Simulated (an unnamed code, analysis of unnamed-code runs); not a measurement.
# Migration in Ba2ZnF6 (I4/mmm): V_F hop (2.9 Å), charge 0, part 3 of 4

How high is the barrier when F changes place in Ba2ZnF6 (I4/mmm)? The case: V_F hop (2.9 Å), charge 0, in a cell of 54 host atoms with 1 F taken out.

unnamed code; plane-wave PAW DFT, PBEsol; nudged elastic band between two relaxed defect structures.

So far: Starting point; Relaxation of the start point, charge 0; Relaxation of the end point, charge 0.

**4. Nudged elastic band, charge 0**

5 movable images are laid between the ends on a pair-potential path, which keeps atoms from colliding in the first guess. Each image feels the true force across the path and a spring force along it. The highest image is set to climb to the top of the path.

This step: plane-wave PAW DFT, PBEsol; nudged elastic band between two relaxed defect structures.

File q0_M1.neb/input.yaml:

```yaml
crystal:
  lattice:
    - [0.0, -8.21403502, 0.0]
    - [12.32105253, 0.0, 0.0]
    - [-2.05350875, 2.05350875, 7.92981408]
  atoms:
    - { symbol: Ba, position: [0.42149132, 0.27953023, 0.69281498] }
    - { symbol: Ba, position: [0.0702722, 0.05188537, 0.30606352] }
    - { symbol: Zn, position: [0.24906667, 0.16703083, -0.00157453] }
    - { symbol: F, position: [0.3124957, 0.20590952, 0.24121153] }
    - { symbol: F, position: [0.18475597, 0.12957626, 0.75545432] }
    - { symbol: F, position: [0.29777022, 0.00037381, -0.01105892] }
    - { symbol: F, position: [0.12389971, 0.25199413, 0.50000183] }
    - { symbol: F, position: [0.37201842, 0.0826508, 0.49781725] }
    - { symbol: F, position: [0.00032617, 0.12791808, 0.00204951] }
    - { symbol: Ba, position: [0.42700397, 0.61664937, 0.69261346] }
    - { symbol: Ba, position: [0.07569537, 0.38411705, 0.30004555] }
    - { symbol: Zn, position: [0.25370383, 0.49914161, 0.00428009] }
    - { symbol: F, position: [0.33330129, 0.531604, 0.24514892] }
    - { symbol: F, position: [0.20044773, 0.46374315, 0.76255067] }
    - { symbol: F, position: [0.19645119, 0.33151866, -0.00224522] }
    - { symbol: F, position: [0.12535366, 0.58252287, 0.49653376] }
    - { symbol: F, position: [0.37563273, 0.41586806, 0.50010437] }
    - { symbol: F, position: [0.00223715, 0.52101405, 0.00957515] }
    - { symbol: Ba, position: [0.42166627, 0.94856317, 0.69225893] }
    - { symbol: Ba, position: [0.07488383, 0.71716159, 0.30060491] }
    - { symbol: Zn, position: [0.25464221, 0.83555459, 0.00164619] }
    - { symbol: F, position: [0.27177268, 0.8847164, 0.23893538] }
    - { symbol: F, position: [0.22291074, 0.78565764, 0.76170062] }
    - { symbol: F, position: [0.25481261, 0.67085681, 0.01996344] }
    - { symbol: F, position: [0.12251901, 0.91667937, 0.51004569] }
    - { symbol: F, position: [0.37371509, 0.74796747, 0.48647218] }
    - { symbol: F, position: [-0.0113276, 0.83768127, -0.04657826] }
    - { symbol: Ba, position: [0.92368525, 0.28250949, 0.70024338] }
    - { symbol: Ba, position: [0.56885948, 0.0493374, 0.29554023] }
    - { symbol: Zn, position: [0.75007341, 0.16756512, 0.00216025] }
    - { symbol: F, position: [0.80872539, 0.21135244, 0.24541982] }
    - { symbol: F, position: [0.68796373, 0.12201215, 0.75888117] }
    - { symbol: F, position: [0.70886898, 0.00358391, 0.01209195] }
    - { symbol: F, position: [0.62397697, 0.24644055, 0.50120499] }
    - { symbol: F, position: [0.86888034, 0.0835157, 0.49766512] }
    - { symbol: F, position: [0.49948085, 0.20568978, -0.00060373] }
    - { symbol: Ba, position: [0.93402591, 0.61655635, 0.70809776] }
    - { symbol: Ba, position: [0.58271245, 0.38268651, 0.31324028] }
    - { symbol: Zn, position: [0.73658232, 0.49660163, -0.00233578] }
    - { symbol: F, position: [0.80282004, 0.54184344, 0.24241754] }
    - { symbol: F, position: [0.68901903, 0.44892998, 0.75433597] }
    - { symbol: F, position: [0.80564997, 0.33042259, 0.00188031] }
    - { symbol: F, position: [0.63586647, 0.5843948, 0.51151497] }
    - { symbol: F, position: [0.88141478, 0.41830769, 0.5071333] }
    - { symbol: Ba, position: [0.91773385, 0.9514315, 0.69640615] }
    - { symbol: Ba, position: [0.58245336, 0.71364866, 0.30421632] }
    - { symbol: Zn, position: [0.74574322, 0.83465109, -0.00170918] }
    - { symbol: F, position: [0.84473367, 0.86819573, 0.23769366] }
    - { symbol: F, position: [0.65946252, 0.80291131, 0.75710828] }
    - { symbol: F, position: [0.74118561, 0.6641141, -0.02331195] }
    - { symbol: F, position: [0.62236324, 0.91469479, 0.48708981] }
    - { symbol: F, position: [0.87899061, 0.74986219, 0.50974952] }
    - { symbol: F, position: [0.51442264, 0.82984966, 0.05536966] }
basis:
  ecutwfc: 420
  xc_grid: 2
hamiltonian:
  xc: pbesol
kpoints:
  mp_grid: { grid: [1, 1, 1], shift: [0.25, 0.25, 0.25] }
magnetization:
  spin_polarized: true
  initial_magnetization: 1
  spin_locking: { lock_magnetization: hard }
scf:
  occupations: { method: fixed }
  max_iter: 120
output:
  forces: true
neb:
  images: 5
  f_tol: 0.04
  climbing: true
  initial_path: idpp
  max_iterations: 45
  order_check: false
  final_atoms:
    - { symbol: Ba, position: [0.42300027, 0.2828047, 0.69606808] }
    - { symbol: Ba, position: [0.07312773, 0.04965465, 0.30634752] }
[... 7 atom lines left out ...]
    - { symbol: Ba, position: [0.42875732, 0.61366579, 0.68955246] }
[... 1 atom line left out ...]
    - { symbol: Zn, position: [0.25334304, 0.50982387, 0.00212301] }
    - { symbol: F, position: [0.32166827, 0.5409355, 0.24479112] }
    - { symbol: F, position: [0.18932595, 0.4609454, 0.75853036] }
    - { symbol: F, position: [0.19877797, 0.33707106, 0.00352868] }
[... 2 atom lines left out ...]
    - { symbol: F, position: [0.00222017, 0.53812044, 0.00749599] }
[... 2 atom lines left out ...]
    - { symbol: Zn, position: [0.25283147, 0.8221864, 0.00092446] }
[... 2 atom lines left out ...]
    - { symbol: F, position: [0.50288447, 0.46410591, -0.00482536] }
[... 14 atom lines left out ...]
    - { symbol: Zn, position: [0.75266648, 0.49858212, -0.00105751] }
[... 6 atom lines left out ...]
    - { symbol: Ba, position: [0.5868121, 0.71618987, 0.30708642] }
[... 3 atom lines left out ...]
    - { symbol: F, position: [0.71009711, 0.66171939, -0.01559563] }
[... 2 atom lines left out ...]
    - { symbol: F, position: [0.51401455, 0.83756324, 0.06440501] }
```

Started as:

```
$ dft run input.yaml --threads 4 --pin off --max-ram 14131MiB --backend cpu --events-out ev --progress --plain --runs-dir out
```

Numbers of over 12 decimals in the logs are rounded to 6 here.

What it wrote:

```text
[...]
Warning: neb: disabling space-group detection — the band's intermediate images generally break the endpoint symmetry, so the full k-mesh is solved, and no spatial operation symmetrises the density, except that a semilocal band can use its path's symmetry [...]
[...]
parallel-image band execution: 4 concurrent image workers
NEB image 0
Crystal: 53 atoms, lattice volume = 802.541 Å³
Basis set: ecut = 420 eV, 15695 PW (Γ), exchange–correlation on 120×180×120 points (8 copies of the dense FFT grid, shifted against one another)
Bands: 272, of which v1, the nominal top of the filled ones, is band 219 counted from 1 (218 counted from 0)
Symmetry: 1 space group operations
k-points: 1
[...]
Starting moments: Σ|m| = 1 μB on 53 of 53 sites
[...]
SCF iter   1: F=—  HF=-118191.624418 eV  |F-HF|=—  |Δ(HF+E_count)|=         —  Δρ=8.84e-2 (↑8.81e-2 ↓8.84e-2)  dr2=2.14e2  dr2_m=6.67e-2  M=1.000 μB ∫|m|=1.071 μB  β_m=0.30  ethr=3.10e-3  ⟨swp⟩=6.0  Hψ=2046  notcnv=0  defer=100
[...]
SCF iter  13: F=-118130.442860 eV  HF=-118130.442860 eV  |F-HF|=8.67e-9  |Δ(HF+E_count)|=   3.07e-7  Δρ=1.73e-6 (↑1.70e-6 ↓1.73e-6)  dr2=8.52e-8  dr2_m=4.22e-11  M=1.000 μB ∫|m|=1.024 μB  ethr=2.29e-11  ⟨swp⟩=2.5  Hψ=1846  notcnv=0
SCF 1 converged in 13 iterations: F = -118130.442860 eV  dr2 = 8.52e-8
[...]
NSCF: frozen V_eff on 1 k-points
NEB image 6
[...]
SCF iter   1: F=—  HF=-118191.606681 eV  |F-HF|=—  |Δ(HF+E_count)|=         —  Δρ=8.84e-2 (↑8.82e-2 ↓8.84e-2)  dr2=2.14e2  dr2_m=6.75e-2  M=1.000 μB ∫|m|=1.069 μB  β_m=0.30  ethr=3.10e-3  ⟨swp⟩=6.0  Hψ=2042  notcnv=0  defer=102
[...]
SCF iter  13: F=-118130.486306 eV  HF=-118130.486306 eV  |F-HF|=2.06e-8  |Δ(HF+E_count)|=   2.40e-7  Δρ=1.89e-6 (↑1.86e-6 ↓1.89e-6)  dr2=9.50e-8  dr2_m=3.25e-11  M=1.000 μB ∫|m|=1.025 μB  ethr=2.29e-11  ⟨swp⟩=3.0  Hψ=1850  notcnv=0
SCF 2 converged in 13 iterations: F = -118130.486306 eV  dr2 = 9.50e-8
[...]
NEB end point (image 0): max|allowed force component| = 7.575e-3 eV/Å (the criterion of neb.relax_end_points is 1.000e-2)
NEB end point (image 6): max|allowed force component| = 1.705e-2 eV/Å (the criterion of neb.relax_end_points is 1.000e-2)
NEB image 1
[...]
SCF iter   1: F=—  HF=-118191.039073 eV  |F-HF|=—  |Δ(HF+E_count)|=         —  Δρ=8.80e-2 (↑8.80e-2 ↓8.80e-2)  dr2=2.12e2  dr2_m=6.55e-2  M=1.000 μB ∫|m|=1.068 μB  β_m=0.30  ethr=3.10e-3  ⟨swp⟩=6.0  Hψ=2044  notcnv=0  defer=100
[...]
SCF iter  14: F=-118130.071217 eV  HF=-118130.071217 eV  |F-HF|=3.83e-9  |Δ(HF+E_count)|=   3.88e-8  Δρ=6.74e-7 (↑6.56e-7 ↓6.74e-7)  dr2=1.34e-8  dr2_m=7.08e-12  M=1.000 μB ∫|m|=1.022 μB  ethr=2.29e-11  ⟨swp⟩=4.0  Hψ=1410  notcnv=0
SCF 3 converged in 14 iterations: F = -118130.071217 eV  dr2 = 1.34e-8
NEB image 2
[...]
SCF iter   1: F=—  HF=-118190.005485 eV  |F-HF|=—  |Δ(HF+E_count)|=         —  Δρ=8.77e-2 (↑8.77e-2 ↓8.76e-2)  dr2=2.10e2  dr2_m=6.59e-2  M=1.000 μB ∫|m|=1.061 μB  β_m=0.30  ethr=3.10e-3  ⟨swp⟩=6.0  Hψ=2044  notcnv=0  defer=100
[...]
SCF iter  14: F=-118129.389283 eV  HF=-118129.389283 eV  |F-HF|=2.07e-9  |Δ(HF+E_count)|=   7.47e-9  Δρ=8.10e-7 (↑8.10e-7 ↓8.08e-7)  dr2=2.26e-8  dr2_m=1.25e-10  M=1.000 μB ∫|m|=1.029 μB  ethr=2.29e-11  ⟨swp⟩=3.5  Hψ=1361  notcnv=0
SCF 4 converged in 14 iterations: F = -118129.389283 eV  dr2 = 2.26e-8
NEB image 3
[...]
SCF iter   1: F=—  HF=-118189.203699 eV  |F-HF|=—  |Δ(HF+E_count)|=         —  Δρ=8.76e-2 (↑8.76e-2 ↓8.75e-2)  dr2=2.08e2  dr2_m=3.90e-2  M=1.000 μB ∫|m|=1.041 μB  β_m=0.30  ethr=3.10e-3  ⟨swp⟩=6.0  Hψ=2064  notcnv=0  defer=102
[...]
SCF iter  13: F=-118129.027828 eV  HF=-118129.027828 eV  |F-HF|=5.94e-9  |Δ(HF+E_count)|=   2.74e-7  Δρ=1.64e-6 (↑1.61e-6 ↓1.64e-6)  dr2=9.90e-8  dr2_m=1.87e-10  M=1.000 μB ∫|m|=1.043 μB  ethr=2.29e-11  ⟨swp⟩=3.0  Hψ=2084  notcnv=0
SCF 5 converged in 13 iterations: F = -118129.027828 eV  dr2 = 9.90e-8
NEB image 4
SCF iter   1: F=—  HF=-118189.893521 eV  |F-HF|=—  |Δ(HF+E_count)|=         —  Δρ=8.78e-2 (↑8.78e-2 ↓8.77e-2)  dr2=2.09e2  dr2_m=6.16e-2  M=1.000 μB ∫|m|=1.057 μB  β_m=0.30  ethr=3.10e-3  ⟨swp⟩=6.0  Hψ=2048  notcnv=0  defer=102
[...]
SCF iter  14: F=-118129.435415 eV  HF=-118129.435415 eV  |F-HF|=7.42e-10  |Δ(HF+E_count)|=   4.29e-9  Δρ=8.73e-7 (↑8.73e-7 ↓8.65e-7)  dr2=2.60e-8  dr2_m=4.02e-11  M=1.000 μB ∫|m|=1.026 μB  ethr=2.29e-11  ⟨swp⟩=3.5  Hψ=1541  notcnv=0
SCF 6 converged in 14 iterations: F = -118129.435415 eV  dr2 = 2.60e-8
NEB image 5
SCF iter   1: F=—  HF=-118190.931835 eV  |F-HF|=—  |Δ(HF+E_count)|=         —  Δρ=8.80e-2 (↑8.79e-2 ↓8.80e-2)  dr2=2.11e2  dr2_m=6.38e-2  M=1.000 μB ∫|m|=1.066 μB  β_m=0.30  ethr=3.10e-3  ⟨swp⟩=7.0  Hψ=2046  notcnv=0  defer=100
[...]
SCF iter  14: F=-118130.125403 eV  HF=-118130.125403 eV  |F-HF|=1.16e-8  |Δ(HF+E_count)|=   1.78e-8  Δρ=9.09e-7 (↑8.87e-7 ↓9.09e-7)  dr2=2.22e-8  dr2_m=6.52e-12  M=1.000 μB ∫|m|=1.022 μB  ethr=2.29e-11  ⟨swp⟩=4.0  Hψ=1369  notcnv=0
SCF 7 converged in 14 iterations: F = -118130.125403 eV  dr2 = 2.22e-8
NEB iter   1: max|band force component| = 1.688e0 eV/Å  barrier→ = 1.4150 eV  barrier← = 1.4585 eV  Δτ_max = 0.1965 Å  (95 SCF iters)
  M     (μB):  +1.0000  +1.0000  +1.0000  +1.0000  +1.0000  +1.0000  +1.0000
  M_abs (μB):   1.0379   1.0357   1.0401   1.0516   1.0397   1.0368   1.0403
NEB image 1
[...]
Starting moments: Σ|m| = 1 μB on 53 of 53 sites; this step starts from the density that it was given
[...]
iter 1 solved again at ethr=2.45e-4 eV; its pass at ethr=3.10e-3 eV (dr2=1.07e0 eV) is discarded
[...]
SCF iter  10: F=-118130.176647 eV  HF=-118130.176647 eV  |F-HF|=2.22e-8  |Δ(HF+E_count)|=   1.69e-7  Δρ=1.22e-6 (↑1.17e-6 ↓1.22e-6)  dr2=3.25e-8  dr2_m=7.89e-11  M=1.000 μB ∫|m|=1.025 μB  ethr=2.29e-11  ⟨swp⟩=4.0  Hψ=1428  notcnv=0
SCF 8 converged in 10 iterations: F = -118130.176647 eV  dr2 = 3.25e-8
NEB image 2
[...]
SCF iter  10: F=-118129.715458 eV  HF=-118129.715458 eV  |F-HF|=2.49e-8  |Δ(HF+E_count)|=   5.01e-7  Δρ=1.82e-6 (↑1.82e-6 ↓1.75e-6)  dr2=7.43e-8  dr2_m=1.71e-10  M=1.000 μB ∫|m|=1.024 μB  ethr=2.29e-11  ⟨swp⟩=4.0  Hψ=1655  notcnv=0
SCF 9 converged in 10 iterations: F = -118129.715458 eV  dr2 = 7.43e-8
NEB image 3
[...]
SCF iter  11: F=-118130.442860 eV  HF=-118130.442860 eV  |F-HF|=2.62e-9  |Δ(HF+E_count)|=   6.33e-9  Δρ=9.61e-7 (↑9.61e-7 ↓9.28e-7)  dr2=1.92e-8  dr2_m=1.63e-10  M=1.000 μB ∫|m|=1.024 μB  ethr=2.29e-11  ⟨swp⟩=3.5  Hψ=1427  notcnv=0
SCF 86 converged in 11 iterations: F = -118130.442860 eV  dr2 = 1.92e-8
NEB image 3, for a test of the images' electronic states
[...]
SCF iter  13: F=-118129.623268 eV  HF=-118129.623268 eV  |F-HF|=1.43e-9  |Δ(HF+E_count)|=  4.51e-10  Δρ=4.07e-7 (↑4.07e-7 ↓3.71e-7)  dr2=3.62e-9  dr2_m=1.94e-10  M=1.000 μB ∫|m|=1.040 μB  ethr=7.57e-12  ⟨swp⟩=1.0  Hψ=1403  notcnv=0
SCF 87 converged in 13 iterations: F = -118129.623268 eV  dr2 = 3.62e-9
NEB image 3, for a test of the images' electronic states
[...]
SCF iter  13: F=-118129.623268 eV  HF=-118129.623268 eV  |F-HF|=2.91e-9  |Δ(HF+E_count)|=   8.03e-9  Δρ=5.11e-7 (↑5.11e-7 ↓4.88e-7)  dr2=5.88e-9  dr2_m=8.28e-11  M=1.000 μB ∫|m|=1.040 μB  ethr=6.29e-12  ⟨swp⟩=1.5  Hψ=1405  notcnv=0
SCF 88 converged in 13 iterations: F = -118129.623268 eV  dr2 = 5.88e-9
NEB image 6, for a test of the images' electronic states
[...]
SCF iter  10: F=-118130.486306 eV  HF=-118130.486306 eV  |F-HF|=3.79e-8  |Δ(HF+E_count)|=   1.83e-8  Δρ=1.63e-6 (↑1.62e-6 ↓1.63e-6)  dr2=5.58e-8  dr2_m=3.15e-10  M=1.000 μB ∫|m|=1.025 μB  ethr=2.29e-11  ⟨swp⟩=4.0  Hψ=1662  notcnv=0
SCF 89 converged in 10 iterations: F = -118130.486306 eV  dr2 = 5.58e-8
electronic states of the nudged elastic band's images, tested at iteration 19, where its forces meet neb.f_tol (images are counted from 0 at the initial end point): SCFs from a neighbouring image's density for 0, 3, 6. [...]
SCF converged after 6 iterations
[...]
Magnetization: 1.0000 μB (219.0000 up, 218.0000 down)
Absolute magnetization: 1.0447 μB (∫|ρ↑−ρ↓|, with the PAW one-centre terms)
[...]
Per-site moments (μB) at R_I (Å): [(0.00857077, 1.050758), (0.000328192, 1.051501), (0.00133111, 0.791821), [... 50 left out ...]
Free energy (F): -118129.623268 eV
[...]
Internal energy: -118129.623268 eV  (E = F + TS)
E sigma→0 (E₀):  -118129.623268 eV
Fermi energy:    9.831938 (↑ 9.831938, ↓ 5.431873) eV
[...]
--- Forces (eV/Å), atoms counted from 1 ---
  atom   1  Ba    -0.00073050    -0.00008792    -0.00024430
  atom   2  Ba    -0.00147631    -0.00056014     0.00040944
  [... 7 atoms left out ...]
  atom  10  Ba     0.00174108     0.00061886    -0.00206663
  [... 1 atom left out ...]
  atom  12  Zn    -0.00087211     0.00135651     0.00164398
  atom  13  F      0.00036982    -0.00149167    -0.00045246
  atom  14  F     -0.00087658    -0.00150341    -0.00154539
  [... 3 atoms left out ...]
  atom  18  F      0.00107754    -0.00271472    -0.00083693
  [... 5 atoms left out ...]
  atom  24  F      0.00046744    -0.00436752    -0.00052575
  [... 14 atoms left out ...]
  atom  39  Zn     0.00232969     0.00586006     0.00183818
  [... 6 atoms left out ...]
  atom  46  Ba     0.00172276     0.00147374     0.00150830
  [... 3 atoms left out ...]
  atom  50  F     -0.00301110    -0.00168365     0.00014596
  [... 2 atoms left out ...]
  atom  53  F     -0.00015487     0.00125156    -0.00121709
  max |Σ_I F_I| component: 1.10e-4 eV/Å
--- Band table (eV) ---
[...]
this run last wrote the band of iteration 19 to <dir>; this run last wrote the band within `neb.f_tol` of iteration 17 to <dir>
--- NEB band (7 images, 19 band iterations, 729 SCF iterations, 47 more in tests of the images' electronic states and relaxations of end points) ---
  forward barrier  = 0.819592 eV
  backward barrier = 0.863038 eV
  climbing image's point = of an order that was not read
  energies are F+E_penalty+E_count in eV, relative to image 0
  image     s (Å)  Δ vs image 0  max|band force component| (eV/Å)     M (μB)  M_abs (μB)
      0    0.0000      0.000000                                 —    +1.0000      1.0379
      1    0.9007      0.070189                          1.135e-2    +1.0000      1.0452
      2    1.8014      0.423254                          2.503e-2    +1.0000      1.0425
  *   3    2.7021      0.819592                          6.178e-3    +1.0000      1.0447
      4    3.3900      0.166948                          1.420e-2    +1.0000      1.0378
      5    4.0778     -0.006169                          1.890e-2    +1.0000      1.0410
      6    4.7654     -0.043446                                 —    +1.0000      1.0403
  climbing-image geometry (image 3):
  cell:  # Å, volume = 802.5413 Å³
    - [0.0, -8.21403502, 0.0]
    - [12.32105253, 0.0, 0.0]
    - [-2.05350875, 2.05350875, 7.92981408]
  atoms:
    - { symbol: Ba, position: [0.417837, 0.276045, 0.687102] }
    - { symbol: Ba, position: [0.068118, 0.046012, 0.302027] }
    - { symbol: Zn, position: [0.248233, 0.168053, -0.001199] }
    - { symbol: F, position: [0.317278, 0.202477, 0.240535] }
    - { symbol: F, position: [0.186133, 0.131730, 0.756321] }
    - { symbol: F, position: [0.297189, -0.000655, -0.012400] }
    - { symbol: F, position: [0.121329, 0.246652, 0.491772] }
    - { symbol: F, position: [0.369194, 0.077603, 0.489799] }
    - { symbol: F, position: [0.001571, 0.127080, 0.003461] }
    - { symbol: Ba, position: [0.425946, 0.613039, 0.692517] }
    - { symbol: Ba, position: [0.073469, 0.383181, 0.300314] }
    - { symbol: Zn, position: [0.249543, 0.495995, 0.003902] }
    - { symbol: F, position: [0.319130, 0.536714, 0.250471] }
    - { symbol: F, position: [0.184913, 0.451435, 0.757072] }
    - { symbol: F, position: [0.199189, 0.333193, 0.006922] }
    - { symbol: F, position: [0.121857, 0.578798, 0.501071] }
    - { symbol: F, position: [0.373932, 0.412950, 0.499176] }
    - { symbol: F, position: [0.016654, 0.542552, 0.009606] }
    - { symbol: Ba, position: [0.423539, 0.950625, 0.694022] }
    - { symbol: Ba, position: [0.066501, 0.714662, 0.311991] }
    - { symbol: Zn, position: [0.250089, 0.842333, 0.003133] }
    - { symbol: F, position: [0.271742, 0.861621, 0.237119] }
    - { symbol: F, position: [0.204046, 0.765762, 0.772828] }
    - { symbol: F, position: [0.466244, 0.571926, -0.000299] }
    - { symbol: F, position: [0.121471, 0.916514, 0.516703] }
    - { symbol: F, position: [0.369251, 0.750687, 0.499027] }
    - { symbol: F, position: [-0.008185, 0.860151, -0.026181] }
    - { symbol: Ba, position: [0.923845, 0.283405, 0.696869] }
    - { symbol: Ba, position: [0.575133, 0.051192, 0.294521] }
    - { symbol: Zn, position: [0.750969, 0.170779, 0.000756] }
    - { symbol: F, position: [0.803774, 0.208728, 0.243743] }
    - { symbol: F, position: [0.685710, 0.122979, 0.756946] }
    - { symbol: F, position: [0.701767, 0.004862, 0.008245] }
    - { symbol: F, position: [0.623158, 0.246356, 0.500026] }
    - { symbol: F, position: [0.870793, 0.083687, 0.497555] }
    - { symbol: F, position: [0.498368, 0.206062, -0.004070] }
    - { symbol: Ba, position: [0.922673, 0.611389, 0.703981] }
    - { symbol: Ba, position: [0.576029, 0.381653, 0.308567] }
    - { symbol: Zn, position: [0.729664, 0.501864, -0.002922] }
    - { symbol: F, position: [0.806698, 0.548342, 0.242706] }
    - { symbol: F, position: [0.693711, 0.452008, 0.752616] }
    - { symbol: F, position: [0.821065, 0.330348, 0.001208] }
    - { symbol: F, position: [0.629339, 0.582167, 0.504386] }
    - { symbol: F, position: [0.873429, 0.415368, 0.498162] }
    - { symbol: Ba, position: [0.911974, 0.953485, 0.699154] }
    - { symbol: Ba, position: [0.576291, 0.716307, 0.309472] }
    - { symbol: Zn, position: [0.743251, 0.836089, -0.001193] }
    - { symbol: F, position: [0.833086, 0.870324, 0.241447] }
    - { symbol: F, position: [0.663639, 0.806807, 0.755991] }
    - { symbol: F, position: [0.758293, 0.669206, -0.030571] }
    - { symbol: F, position: [0.619010, 0.918585, 0.488568] }
    - { symbol: F, position: [0.873771, 0.751746, 0.516023] }
    - { symbol: F, position: [0.505395, 0.826898, 0.046193] }
```

It took 40 min on 4 threads of Arm Neoverse V2, shared host; peak memory 8 GiB; 1.8 h of CPU time.

Reading the cycles: dr2 is the Hartree energy of the density residual (eV), the measure of convergence; HF is the Harris–Foulkes estimate of the energy, which meets the free energy F at convergence.

The path, image by image:

| image | path (Å) | energy (eV) | F24: x, y, z (Å) |
| --- | --- | --- | --- |
| 0 | 0.000 | 0.0000 | 8.225, -2.052, 0.158 |
| 1 | 0.901 | 0.0702 | 8.096, -2.659, 0.007 |
| 2 | 1.801 | 0.4233 | 7.643, -3.263, 0.006 |
| 3 | 2.702 | 0.8196 | 7.047, -3.830, -0.002 |
| 4 | 3.390 | 0.1669 | 6.623, -4.073, -0.024 |
| 5 | 4.078 | -0.0062 | 6.074, -4.124, -0.164 |
| 6 | 4.765 | -0.0434 | 5.728, -4.141, -0.038 |

Numbers from this step:

| Property | Result |
| --- | --- |
| free energy | -118129.6233 eV |
| total moment | 1 μB |
| integral of the absolute spin density | 1.045 μB |
| spin contamination | 0.001515 |
| barrier forward | 0.8196 eV |
| barrier backward | 0.8630 eV |
| end less start | -0.04345 eV |
| hop length | 3.261 Å |

Track of the atom that was set to move:

| image | x (Å) | y (Å) | z (Å) | nearest neighbour | distance (Å) |
| --- | --- | --- | --- | --- | --- |
| 0 | 8.225 | -2.052 | 0.158 | Zn | 2.072 |
| 1 | 8.096 | -2.659 | 0.007 | Zn | 2.042 |
| 2 | 7.643 | -3.263 | 0.006 | Zn | 1.958 |
| 3 | 7.047 | -3.83 | -0.002 | Zn | 2.023 |
| 4 | 6.623 | -4.073 | -0.024 | Zn | 2.083 |
| 5 | 6.074 | -4.124 | -0.164 | Zn | 2.074 |
| 6 | 5.728 | -4.141 | -0.038 | Zn | 2.086 |

The band met its tolerance of 0.04 eV/Å after 19 iterations, with image 3 on top (the start counts as 0). F24, which moves farthest between the ends, has 2 Zn at 2.07 Å nearest at the start and 1 Zn at 2.02 Å at the top.

(Part 3 of 4 ends here.)

[Logs are printed without paths, hosts, clocks, repeated set-up lines and the standing remarks that a program may print on its own settings, such as how far it seeks lower states.]

[Hosts, paths, dates, database ids (printed as entryN), source tags and the programs' standing remarks are cut or masked in the printed files.]
